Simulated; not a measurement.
# LiTaO3 (R3c): O_i (4-fold void), q = +1

Wanted: the geometry of O_i (4-fold void) at charge +1 in LiTaO3 (R3c), and the states that it brings. We take a cell of 80 host atoms with 1 O put in.

Method: plane-wave PAW DFT, PBEsol; relaxation and single points of a defect supercell at fixed charge in a uniform background.

## Step 1: The structure

The cell holds 81 atoms: 16 Li, 16 Ta and 49 O. Cell: a = 10.934 Å, b = 10.934 Å, c = 10.934 Å, α = 56.1°, β = 56.1°, γ = 56.1°. It derives from LiTaO3 (space group R3c). Nearest the centre at fractional (0.372, 0.286, 0.319): O81 at 0.00 Å, Li2 at 1.86 Å, O10 at 1.87 Å, O5 at 1.87 Å, O48 at 1.89 Å, Ta4 at 2.14 Å, O9 at 2.39 Å, O27 at 2.45 Å. The cell carries charge +1.

The host's dielectric constants go in as inputs: (5.06, 5.06, 5.17) for the electrons alone, (42.66, 42.66, 37.55) with the ions, from a response run on this crystal (DFPT, PBEsol) at that run's own cell.

The cell's shortest repeat is 10.3 Å.

Spin is on, and the cell's moment is fixed at 1 μB.

## Step 2: Geometry, PBEsol

Each atom starts 0.05 Å or so off its site in a random direction. Forces are taken at one point at (¼, ¼, ¼). The cell holds 1 electron fewer than the neutral one, with a uniform background that keeps it neutral on the whole. The electron count is odd, so at least one spin is unpaired; this run locks the moment at 1 μB.

File qp1_M1.relax/input.yaml:

```yaml
crystal:
  lattice:
    - [5.13920616, 2.96712202, 9.18299694]
    - [-5.13920616, 2.96712202, 9.18299694]
    - [0.0, -5.93424415, 9.18299691]
  atoms:
    - { symbol: Li, position: [0.14120164, 0.14120164, 0.14120164] }
    - { symbol: Li, position: [0.39120164, 0.39120164, 0.39120164] }
    - { symbol: Ta, position: [0.49959563, 0.49959563, 0.49959563] }
    - { symbol: Ta, position: [0.24959563, 0.24959563, 0.24959563] }
    - { symbol: O, position: [0.43227095, 0.30853345, 0.11249782] }
    - { symbol: O, position: [0.18227095, 0.36249782, 0.05853345] }
    - { symbol: O, position: [0.36249782, 0.05853345, 0.18227095] }
    - { symbol: O, position: [0.05853345, 0.18227095, 0.36249782] }
    - { symbol: O, position: [0.11249782, 0.43227095, 0.30853345] }
    - { symbol: O, position: [0.30853345, 0.11249782, 0.43227095] }
    - { symbol: Li, position: [0.14120164, 0.14120164, 0.64120164] }
    - { symbol: Li, position: [0.39120164, 0.39120164, 0.89120164] }
    - { symbol: Ta, position: [0.49959563, 0.49959563, 0.99959563] }
    - { symbol: Ta, position: [0.24959563, 0.24959563, 0.74959563] }
    - { symbol: O, position: [0.43227095, 0.30853345, 0.61249782] }
    - { symbol: O, position: [0.18227095, 0.36249782, 0.55853345] }
    - { symbol: O, position: [0.36249782, 0.05853345, 0.68227095] }
    - { symbol: O, position: [0.05853345, 0.18227095, 0.86249782] }
    - { symbol: O, position: [0.11249782, 0.43227095, 0.80853345] }
    - { symbol: O, position: [0.30853345, 0.11249782, 0.93227095] }
    - { symbol: Li, position: [0.14120164, 0.64120164, 0.14120164] }
    - { symbol: Li, position: [0.39120164, 0.89120164, 0.39120164] }
    - { symbol: Ta, position: [0.49959563, 0.99959563, 0.49959563] }
    - { symbol: Ta, position: [0.24959563, 0.74959563, 0.24959563] }
    - { symbol: O, position: [0.43227095, 0.80853345, 0.11249782] }
    - { symbol: O, position: [0.18227095, 0.86249782, 0.05853345] }
    - { symbol: O, position: [0.36249782, 0.55853345, 0.18227095] }
    - { symbol: O, position: [0.05853345, 0.68227095, 0.36249782] }
    - { symbol: O, position: [0.11249782, 0.93227095, 0.30853345] }
    - { symbol: O, position: [0.30853345, 0.61249782, 0.43227095] }
    - { symbol: Li, position: [0.14120164, 0.64120164, 0.64120164] }
    - { symbol: Li, position: [0.39120164, 0.89120164, 0.89120164] }
    - { symbol: Ta, position: [0.49959563, 0.99959563, 0.99959563] }
    - { symbol: Ta, position: [0.24959563, 0.74959563, 0.74959563] }
    - { symbol: O, position: [0.43227095, 0.80853345, 0.61249782] }
    - { symbol: O, position: [0.18227095, 0.86249782, 0.55853345] }
    - { symbol: O, position: [0.36249782, 0.55853345, 0.68227095] }
    - { symbol: O, position: [0.05853345, 0.68227095, 0.86249782] }
    - { symbol: O, position: [0.11249782, 0.93227095, 0.80853345] }
    - { symbol: O, position: [0.30853345, 0.61249782, 0.93227095] }
    - { symbol: Li, position: [0.64120164, 0.14120164, 0.14120164] }
    - { symbol: Li, position: [0.89120164, 0.39120164, 0.39120164] }
    - { symbol: Ta, position: [0.99959563, 0.49959563, 0.49959563] }
    - { symbol: Ta, position: [0.74959563, 0.24959563, 0.24959563] }
    - { symbol: O, position: [0.93227095, 0.30853345, 0.11249782] }
    - { symbol: O, position: [0.68227095, 0.36249782, 0.05853345] }
    - { symbol: O, position: [0.86249782, 0.05853345, 0.18227095] }
    - { symbol: O, position: [0.55853345, 0.18227095, 0.36249782] }
    - { symbol: O, position: [0.61249782, 0.43227095, 0.30853345] }
    - { symbol: O, position: [0.80853345, 0.11249782, 0.43227095] }
    - { symbol: Li, position: [0.64120164, 0.14120164, 0.64120164] }
    - { symbol: Li, position: [0.89120164, 0.39120164, 0.89120164] }
    - { symbol: Ta, position: [0.99959563, 0.49959563, 0.99959563] }
    - { symbol: Ta, position: [0.74959563, 0.24959563, 0.74959563] }
    - { symbol: O, position: [0.93227095, 0.30853345, 0.61249782] }
    - { symbol: O, position: [0.68227095, 0.36249782, 0.55853345] }
    - { symbol: O, position: [0.86249782, 0.05853345, 0.68227095] }
    - { symbol: O, position: [0.55853345, 0.18227095, 0.86249782] }
    - { symbol: O, position: [0.61249782, 0.43227095, 0.80853345] }
    - { symbol: O, position: [0.80853345, 0.11249782, 0.93227095] }
    - { symbol: Li, position: [0.64120164, 0.64120164, 0.14120164] }
    - { symbol: Li, position: [0.89120164, 0.89120164, 0.39120164] }
    - { symbol: Ta, position: [0.99959563, 0.99959563, 0.49959563] }
    - { symbol: Ta, position: [0.74959563, 0.74959563, 0.24959563] }
    - { symbol: O, position: [0.93227095, 0.80853345, 0.11249782] }
    - { symbol: O, position: [0.68227095, 0.86249782, 0.05853345] }
    - { symbol: O, position: [0.86249782, 0.55853345, 0.18227095] }
    - { symbol: O, position: [0.55853345, 0.68227095, 0.36249782] }
    - { symbol: O, position: [0.61249782, 0.93227095, 0.30853345] }
    - { symbol: O, position: [0.80853345, 0.61249782, 0.43227095] }
    - { symbol: Li, position: [0.64120164, 0.64120164, 0.64120164] }
    - { symbol: Li, position: [0.89120164, 0.89120164, 0.89120164] }
    - { symbol: Ta, position: [0.99959563, 0.99959563, 0.99959563] }
    - { symbol: Ta, position: [0.74959563, 0.74959563, 0.74959563] }
    - { symbol: O, position: [0.93227095, 0.80853345, 0.61249782] }
    - { symbol: O, position: [0.68227095, 0.86249782, 0.55853345] }
    - { symbol: O, position: [0.86249782, 0.55853345, 0.68227095] }
    - { symbol: O, position: [0.55853345, 0.68227095, 0.86249782] }
    - { symbol: O, position: [0.61249782, 0.93227095, 0.80853345] }
    - { symbol: O, position: [0.80853345, 0.61249782, 0.93227095] }
    - { symbol: O, position: [0.37181, 0.285581, 0.319469] }
  host:
    repeats: [2, 2, 2]
    atoms:
      - { symbol: Li, position: [0.28240328, 0.28240328, 0.28240328] }
      - { symbol: Li, position: [0.78240328, 0.78240328, 0.78240328] }
      # ... 8 more atoms of the perfect host
total_charge: 1
basis:
  ecutwfc: 420
  xc_grid: 2
hamiltonian:
  xc: pbesol
kpoints:
  mp_grid: { grid: [1, 1, 1], shift: [0.25, 0.25, 0.25] }
magnetization:
  spin_polarized: true
  initial_magnetization: 1
  spin_locking: { lock_magnetization: hard }
scf:
  occupations: { method: fixed }
  max_iter: 60
output:
  forces: true
  charged_corrections:
    epsilon: [5.06, 5.06, 5.17]
    static_epsilon: [42.66, 42.66, 37.55]
    defect_position: [0.37181, 0.285581, 0.319469]
relax:
  f_tol: 0.02
  max_steps: 80
  random_displacement: { amplitude: 0.05, seed: 9951 }
checkpoint:
  write: "../qp1_M1.relax.run"
  compress: false
  write_wavefunctions: true
  write_every: 100000
```

On the command line:

```bash
$ dft run input.yaml --threads 4 --pin off --max-ram 14131MiB --backend cpu --events-out ev --progress --plain --runs-dir out
```

Numbers of over 12 decimals in the logs are rounded to 6 here.

What it wrote:

```text
[... repeated set-up lines and file paths are left out, and long positions are rounded to six places ...]
Engine: dft, aarch64-unknown-linux-gnu
Pseudopotentials: kind: paw
Pseudopotential: Li, paw, valence charge 3, recommended cutoff 420 eV (normal), Li.paw
Pseudopotential: Ta, paw, valence charge 13, recommended cutoff 420 eV (normal), Ta.paw
Pseudopotential: O, paw, valence charge 6, recommended cutoff 420 eV (normal), O.paw
Functional definition: PBEsol
  exchange = pbesol_x
  correlation = pbesol_c
Crystal: 81 atoms, lattice volume = 840.170 Å³
Basis set: ecut = 420 eV, 16399 PW (Γ), exchange–correlation on 150×150×150 points (8 copies of the dense FFT grid, shifted against one another)
Bands: 356, of which v1, the nominal top of the filled ones, is band 275 counted from 1 (274 counted from 0)
Symmetry: 1 space group operations
k-points: 1
Non-local potential: Li, projectors of the file, l = 0: 3, l = 1: 2, l = 2: 1
Non-local potential: Ta, projectors of the file, l = 0: 3, l = 1: 2, l = 2: 2, l = 3: 1
Non-local potential: O, projectors of the file, l = 0: 2, l = 1: 2, l = 2: 1
PAW form: soft (Blöchl's): semilocal exchange-correlation on the pseudo side does not see the compensation charge
PAW frozen core: Ta, regenerated for the run's functional, and the local potential with it (the file was generated under x = pbe(κ = 0.804, μ = 0.219515), c = pbe(β = 0.066725))
PAW frozen core: O, regenerated for the run's functional, and the local potential with it (the file was generated under x = pbe(κ = 0.804, μ = 0.219515), c = pbe(β = 0.066725))
PAW one-centre angular grid: Li, 110 points (default); XC on 64 Gauss nodes
PAW one-centre angular grid: Ta, 590 points (default); XC on 64 Gauss nodes
PAW one-centre angular grid: O, 110 points (default); XC on 64 Gauss nodes
Initial density: superposition of atomic densities (chi_scale 0.1, normalization cell, long waves kept (reshape's long-wave potential 0.20 eV rms))
Starting moments: Σ|m| = 1 μB on 81 of 81 sites
Initial wavefunctions: pseudopotential atomic-orbital guess
Functional: x = pbesol(κ = 0.804, μ = 0.123457), c = pbesol(β = 0.046)
SCF iter   1: F=—  HF=-187740.982061 eV  |F-HF|=—  |Δ(HF+E_count)|=         —  Δρ=4.28e-2 (↑3.66e-2 ↓4.28e-2)  dr2=6.25e1  dr2_m=3.54e-1  M=1.000 μB ∫|m|=1.020 μB  β_m=0.30  ethr=3.10e-3  ⟨swp⟩=4.0  Hψ=2150  notcnv=0  defer=152
preconditioner: auto → Resta (q_TF=auto, 2.542 Å⁻¹)  ε∞=5.0  [insulator: Δε(μ)=0.179 eV  Ē_g=12.702 eV  n_scr=234 (ndim 8)  ℏωp=25.3 eV  f_vac=0.000  ε∞_Penn≈5.0]
spin=Collinear: Resta preconditioning applied to the charge; magnetization (m = ρ↑ − ρ↓) channel mixes plain (no charge-response kernel on spin).
SCF iter   2: F=—  HF=-187733.027858 eV  |F-HF|=—  |Δ(HF+E_count)|=    7.95e0  Δρ=2.50e-2 (↑2.42e-2 ↓2.50e-2)  dr2=1.41e1  dr2_m=3.54e-1  M=1.000 μB ∫|m|=1.047 μB  β_m=0.38  ethr=3.10e-3  ⟨swp⟩=4.0  Hψ=1140  notcnv=0  defer=155
SCF iter   3: F=—  HF=-187731.243429 eV  |F-HF|=—  |Δ(HF+E_count)|=    1.78e0  Δρ=1.62e-2 (↑1.49e-2 ↓1.62e-2)  dr2=5.92e0  dr2_m=1.97e-1  M=1.000 μB ∫|m|=1.066 μB  β_m=0.48  ethr=2.58e-3  ⟨swp⟩=2.0  Hψ=1130  notcnv=0  defer=156
SCF iter   4: F=—  HF=-187730.536354 eV  |F-HF|=—  |Δ(HF+E_count)|=   7.07e-1  Δρ=8.07e-3 (↑8.07e-3 ↓7.09e-3)  dr2=1.62e0  dr2_m=3.59e-2  M=1.000 μB ∫|m|=1.124 μB  β_m=0.46  ethr=1.08e-3  ⟨swp⟩=3.0  Hψ=1130  notcnv=0  defer=159
SCF iter   5: F=—  HF=-187730.557953 eV  |F-HF|=—  |Δ(HF+E_count)|=   2.16e-2  Δρ=9.72e-3 (↑9.72e-3 ↓7.58e-3)  dr2=2.01e0  dr2_m=1.66e-2  M=1.000 μB ∫|m|=1.217 μB  β_m=0.37  ethr=2.96e-4  ⟨swp⟩=2.5  Hψ=1043  notcnv=0  defer=159
SCF iter   6: F=—  HF=-187730.443996 eV  |F-HF|=—  |Δ(HF+E_count)|=   1.14e-1  Δρ=2.82e-3 (↑2.82e-3 ↓2.55e-3)  dr2=1.94e-1  dr2_m=4.59e-3  M=1.000 μB ∫|m|=1.180 μB  β_m=0.41  ethr=2.96e-4  ⟨swp⟩=2.0  Hψ=1039  notcnv=0  defer=157
SCF iter   7: F=—  HF=-187730.452926 eV  |F-HF|=—  |Δ(HF+E_count)|=   8.93e-3  Δρ=1.68e-3 (↑1.68e-3 ↓1.28e-3)  dr2=5.43e-2  dr2_m=3.78e-3  M=1.000 μB ∫|m|=1.220 μB  β_m=0.47  ethr=3.54e-5  ⟨swp⟩=2.0  Hψ=954  notcnv=0  defer=159
SCF iter   8: F=—  HF=-187730.464343 eV  |F-HF|=—  |Δ(HF+E_count)|=   1.14e-2  Δρ=1.12e-3 (↑9.83e-4 ↓1.12e-3)  dr2=9.70e-3  dr2_m=6.31e-3  M=1.000 μB ∫|m|=1.272 μB  β_m=0.64  ethr=9.90e-6  ⟨swp⟩=2.5  Hψ=956  notcnv=0  defer=159
SCF iter   9: F=—  HF=-187730.477887 eV  |F-HF|=—  |Δ(HF+E_count)|=   1.35e-2  Δρ=2.51e-3 (↑2.51e-3 ↓1.71e-3)  dr2=9.25e-3  dr2_m=3.26e-2  M=1.000 μB ∫|m|=1.480 μB  β_m=0.82  ethr=1.77e-6  ⟨swp⟩=2.0  Hψ=1105  notcnv=0  defer=159  recentre
SCF iter  10: F=—  HF=-187730.482752 eV  |F-HF|=—  |Δ(HF+E_count)|=   4.86e-3  Δρ=2.98e-3 (↑2.98e-3 ↓1.94e-3)  dr2=1.26e-2  dr2_m=4.42e-2  M=1.000 μB ∫|m|=1.547 μB  β_m=0.91  ethr=1.68e-6  ⟨swp⟩=2.0  Hψ=991  notcnv=0  defer=159
SCF iter  11: F=—  HF=-187730.496750 eV  |F-HF|=—  |Δ(HF+E_count)|=   1.40e-2  Δρ=3.93e-3 (↑3.93e-3 ↓2.38e-3)  dr2=2.67e-2  dr2_m=7.01e-2  M=1.000 μB ∫|m|=1.688 μB  β_m=0.95  ethr=1.68e-6  ⟨swp⟩=2.0  Hψ=954  notcnv=0  defer=159
SCF iter  12: F=—  HF=-187730.495906 eV  |F-HF|=—  |Δ(HF+E_count)|=   8.44e-4  Δρ=3.84e-3 (↑3.84e-3 ↓1.52e-3)  dr2=4.23e-2  dr2_m=5.39e-2  M=1.000 μB ∫|m|=1.646 μB  β_m=0.98  ethr=1.68e-6  ⟨swp⟩=2.0  Hψ=955  notcnv=0  defer=159
[...]
relax step  27: F+E_penalty+E_count = -187735.69602074 eV  Δ(F+E_penalty+E_count) = -1.429e-2 eV  max|allowed force component| = 1.395e-1 eV/Å  Δτ_max = 0.0635 Å  (10 SCF iters, accepted)
relax step  28: F+E_penalty+E_count = -187735.69596978 eV  Δ(F+E_penalty+E_count) = +5.096e-5 eV  max|allowed force component| = 1.146e-1 eV/Å  Δτ_max = 0.0558 Å  (7 SCF iters, dr2 threshold 3.07e-6 eV, rejected (line search))
relax step  29: F+E_penalty+E_count = -187735.69967571 eV  Δ(F+E_penalty+E_count) = -3.655e-3 eV  max|allowed force component| = 5.665e-2 eV/Å  Δτ_max = 0.0270 Å  (9 SCF iters, accepted)
relax step  30: F+E_penalty+E_count = -187735.70109125 eV  Δ(F+E_penalty+E_count) = -1.416e-3 eV  max|allowed force component| = 1.133e-1 eV/Å  Δτ_max = 0.0500 Å  (8 SCF iters, dr2 threshold 5.06e-7 eV, accepted)
relax step  31: F+E_penalty+E_count = -187735.70215213 eV  Δ(F+E_penalty+E_count) = -1.061e-3 eV  max|allowed force component| = 3.808e-2 eV/Å  Δτ_max = 0.0117 Å  (6 SCF iters, dr2 threshold 2.12e-6 eV, accepted)
relax step  32: F+E_penalty+E_count = -187735.70250119 eV  Δ(F+E_penalty+E_count) = -3.491e-4 eV  max|allowed force component| = 2.537e-2 eV/Å  Δτ_max = 0.0110 Å  (7 SCF iters, accepted)
[...]
relax step  33: F+E_penalty+E_count = -187735.70262486 eV  Δ(F+E_penalty+E_count) = -1.237e-4 eV  max|allowed force component| = 1.106e-2 eV/Å  Δτ_max = 0.0049 Å  (6 SCF iters, accepted)
NSCF: frozen V_eff on 1 k-points
the band table was solved once a step of the walk had ended and its energy, with any forces and stress, was formed, with the checks that follow a solve (3040 applications of the Hamiltonian). They found nothing against the state; [...]
SCF converged after 6 iterations
Stability checked in part: among states of this total moment the steps that led to this state did not find it unstable. No probe was made; neither looks for a lower state of another moment (fixed_total_moment; see scf.lower_state_search)
Magnetization: 1.0000 μB (275.0000 up, 274.0000 down)
Absolute magnetization: 1.1017 μB (∫|ρ↑−ρ↓|, with the PAW one-centre terms)
Spin contamination: 0.0026 ħ² per cell (⟨S²⟩ above its minimum at these occupations)
Per-site moments (μB) at R_I (Å): [(3.2222910121720774e-7, 0.823498), (-3.765608944929038e-5, 0.841320), (2.7803344796262218e-5, 0.783343), [... 78 left out ...]
Free energy (F): -187735.702625 eV
Harris-Foulkes:  -187735.702625 eV  (|F-HF|=5.82e-9)
Internal energy: -187735.702625 eV  (E = F + TS)
E sigma→0 (E₀):  -187735.702625 eV
Fermi energy:    7.934263 (↑ 7.841703, ↓ 7.934263) eV
--- Per-component energies (eV) ---
  E_band       = -4684.809819
  E_kinetic    = 14739.093752
  E_local      = -31909.663879  (includes V_loc(G=0)·N_el)
  E_nonlocal   = 2111.410103
  E_hartree    = 11103.118269
  E_xc         = -7197.797406
  E_vxc        = -8043.958143  (∫ρ·V_xc dr)
  E_paw        = -140147.058789  (= ΣΔE_a)
  E_vpaw       = -3788.052027  (= ΣTr[D̂ρ^β])
  E_aug_tail   = 0.123188  (compensation charges beyond the density's cutoff)
  E_ewald      = -36440.075314
  E_core_change = 5.147451  (= ΣΔE_core)
  E_smearing   = -0.000000  (= −TS)
  E_closure    = -0.000000  (closes the sum)
  E_deformation_potential = 18.281048  (in the stress; not in F)
  Σ components = -187735.702625   (vs F -187735.702625, Δ=0.00e0)
--- Forces (eV/Å), atoms counted from 1 ---
  atom   1  Li     0.00097911     0.00120046     0.00284613
  atom   2  Li     0.00046665    -0.00003982     0.00041062
  [... 1 atom left out ...]
  atom   4  Ta     0.00530081     0.00897681     0.00593197
  atom   5  O     -0.00181471    -0.01106111    -0.00666414
  [... 3 atoms left out ...]
  atom   9  O      0.00072722     0.00146859    -0.00094887
  atom  10  O      0.00561670     0.00878280     0.00419450
  [... 5 atoms left out ...]
  atom  16  O      0.00058682    -0.00021556    -0.00012050
  [... 10 atoms left out ...]
  atom  27  O      0.00192089     0.00045562    -0.00318576
  [... 13 atoms left out ...]
  atom  41  Li     0.00042692     0.00011272     0.00200594
  [... 6 atoms left out ...]
  atom  48  O     -0.00131779     0.00356105     0.00304700
  [... 32 atoms left out ...]
  atom  81  O     -0.00641095    -0.00613818    -0.00980240
  max |Σ_I F_I| component: 1.17e-4 eV/Å
--- Charged-cell corrections in eV (Makov–Payne, q = +1.000 e, ε = [42.660, 42.660, 37.550]) ---
  F (periodic)     = -187735.702625  (uncorrected; the corrections below are reported, never added to it)
  E_corr1          = +0.053693  (monopole, q²α_M/2ε̄L, of the cell on which ε is isotropic)
  F Makov-Payne    = -187735.648932  (F + E_corr1; no measured alignment; for a localised charge, not one spread in a band: unchecked)
  no potential alignment in this run, which stands beside a crystal: run the host's input off dft write-host-input, and read the two finished runs by dft place-levels (neither reads a slab, a wire or a sheet, whose cell leaves a vacuum)
--- Band table (eV) ---
  k-point 0 ↑: bands = ["-59.2355", "-59.1636", "-59.0809", "-59.0766", [... 348 left out ...] "18.1171", "18.1538", "18.2278", "18.2612"]
  k-point 0 ↓: bands = ["-59.2407", "-59.1634", "-59.0811", "-59.0767", [... 348 left out ...] "18.1221", "18.1609", "18.2309", "18.2669"]
--- Relaxed structure (33 steps of the walk, 30 accepted, 0 SCFs on fresh bases) ---
  F+E_penalty+E_count = -187735.70262486 eV   max|allowed force component| = 1.106e-2 eV/Å
  atoms:
    - { symbol: Li, position: [0.131434, 0.135302, 0.138995] }
    - { symbol: Li, position: [0.393766, 0.389022, 0.390622] }
    [... 1 atom left out ...]
    - { symbol: Ta, position: [0.238828, 0.265367, 0.228362] }
    - { symbol: O, position: [0.428679, 0.319201, 0.099016] }
    [... 3 atoms left out ...]
    - { symbol: O, position: [0.112516, 0.433913, 0.304735] }
    - { symbol: O, position: [0.202294, 0.131212, 0.477118] }
    [... 5 atoms left out ...]
    - { symbol: O, position: [0.185312, 0.357470, 0.558852] }
    [... 10 atoms left out ...]
    - { symbol: O, position: [0.365173, 0.558373, 0.179953] }
    [... 13 atoms left out ...]
    - { symbol: Li, position: [0.636697, 0.146090, 0.139212] }
    [... 6 atoms left out ...]
    - { symbol: O, position: [0.563656, 0.180306, 0.363065] }
    [... 32 atoms left out ...]
    - { symbol: O, position: [0.347892, 0.134471, 0.397946] }
```

It took 20 min on 4 threads of Arm Neoverse V1, shared host; peak memory 3.5 GiB; 80 min of CPU time.

Relaxation path (22 of 33):

| step | energy less that of the first step (eV) | largest force component (eV/Å) |
| --- | --- | --- |
| 1 | 0.0000 | 4.0830 |
| 3 | -3.0059 | 0.8998 |
| 4 | -3.1471 | 0.9578 |
| 6 | -3.6532 | 1.3831 |
| 7 | -3.9328 | 1.1808 |
| 9 | -4.3694 | 1.6275 |
| 10 | -4.4725 | 0.7678 |
| 12 | -4.6411 | 0.3670 |
| 13 | -4.6798 | 0.3423 |
| 15 | -4.7783 | 0.2767 |
| 16 | -4.8165 | 0.4439 |
| 18 | -4.8676 | 0.1644 |
| 19 | -4.9004 | 0.3853 |
| 21 | -4.9628 | 0.5481 |
| 22 | -4.9992 | 0.3844 |
| 24 | -5.0399 | 0.3894 |
| 25 | -5.0559 | 0.3513 |
| 27 | -5.0702 | 0.1395 |
| 28 | -5.0701 | 0.1146 |
| 30 | -5.0753 | 0.1133 |
| 31 | -5.0763 | 0.0381 |
| 33 | -5.0768 | 0.0111 |

Relaxation steps 17, 26, 28 were tried and not accepted.

The atoms that moved most (Å, from the sites as typed, ahead of the random displacement, the mean shift of all atoms taken out):

```
atom      dx      dy      dz  length
 O81   0.647  -0.987  -0.885   1.476
 O10  -0.648  -0.528  -0.391   0.923
Li11  -0.176  -0.258   0.178   0.359
  O8  -0.105   0.149  -0.221   0.286
 Ta4  -0.143   0.139  -0.148   0.248
Ta23   0.175  -0.010   0.170   0.245
 O76   0.157   0.078   0.081   0.193
 Li1  -0.026  -0.036  -0.163   0.169
```

The largest force component ends at 0.0111 eV/Å, within the tolerance of 0.02 eV/Å. The energy fell by 5.08 eV, counted from the randomly displaced start.

Neighbours of O81 at the end:

```
atom  distance (Å)
 O10         1.332
 Ta4         2.123
Ta23         2.152
 O48         2.462
 O69         2.535
Li22         2.611
  O5         2.635
Li11         2.681
```

Among the atoms that came to bonding distance: O10–O81 1.33 Å (from 1.87).

[end of part 1 of 2]

[Logs are printed without paths, hosts, clocks, repeated set-up lines and the standing remarks that a program may print on its own settings, such as how far it seeks lower states.]

[Hosts, paths, dates, database ids (printed as entryN), source tags and the programs' standing remarks are cut or masked in the printed files.]

[A defect's name tells the site on which it was built; relaxed atoms can leave that site.]

[For some hosts the program warned that the k-mesh of the response run may be too coarse for force constants and the static dielectric constant; such warnings are not shown here.]
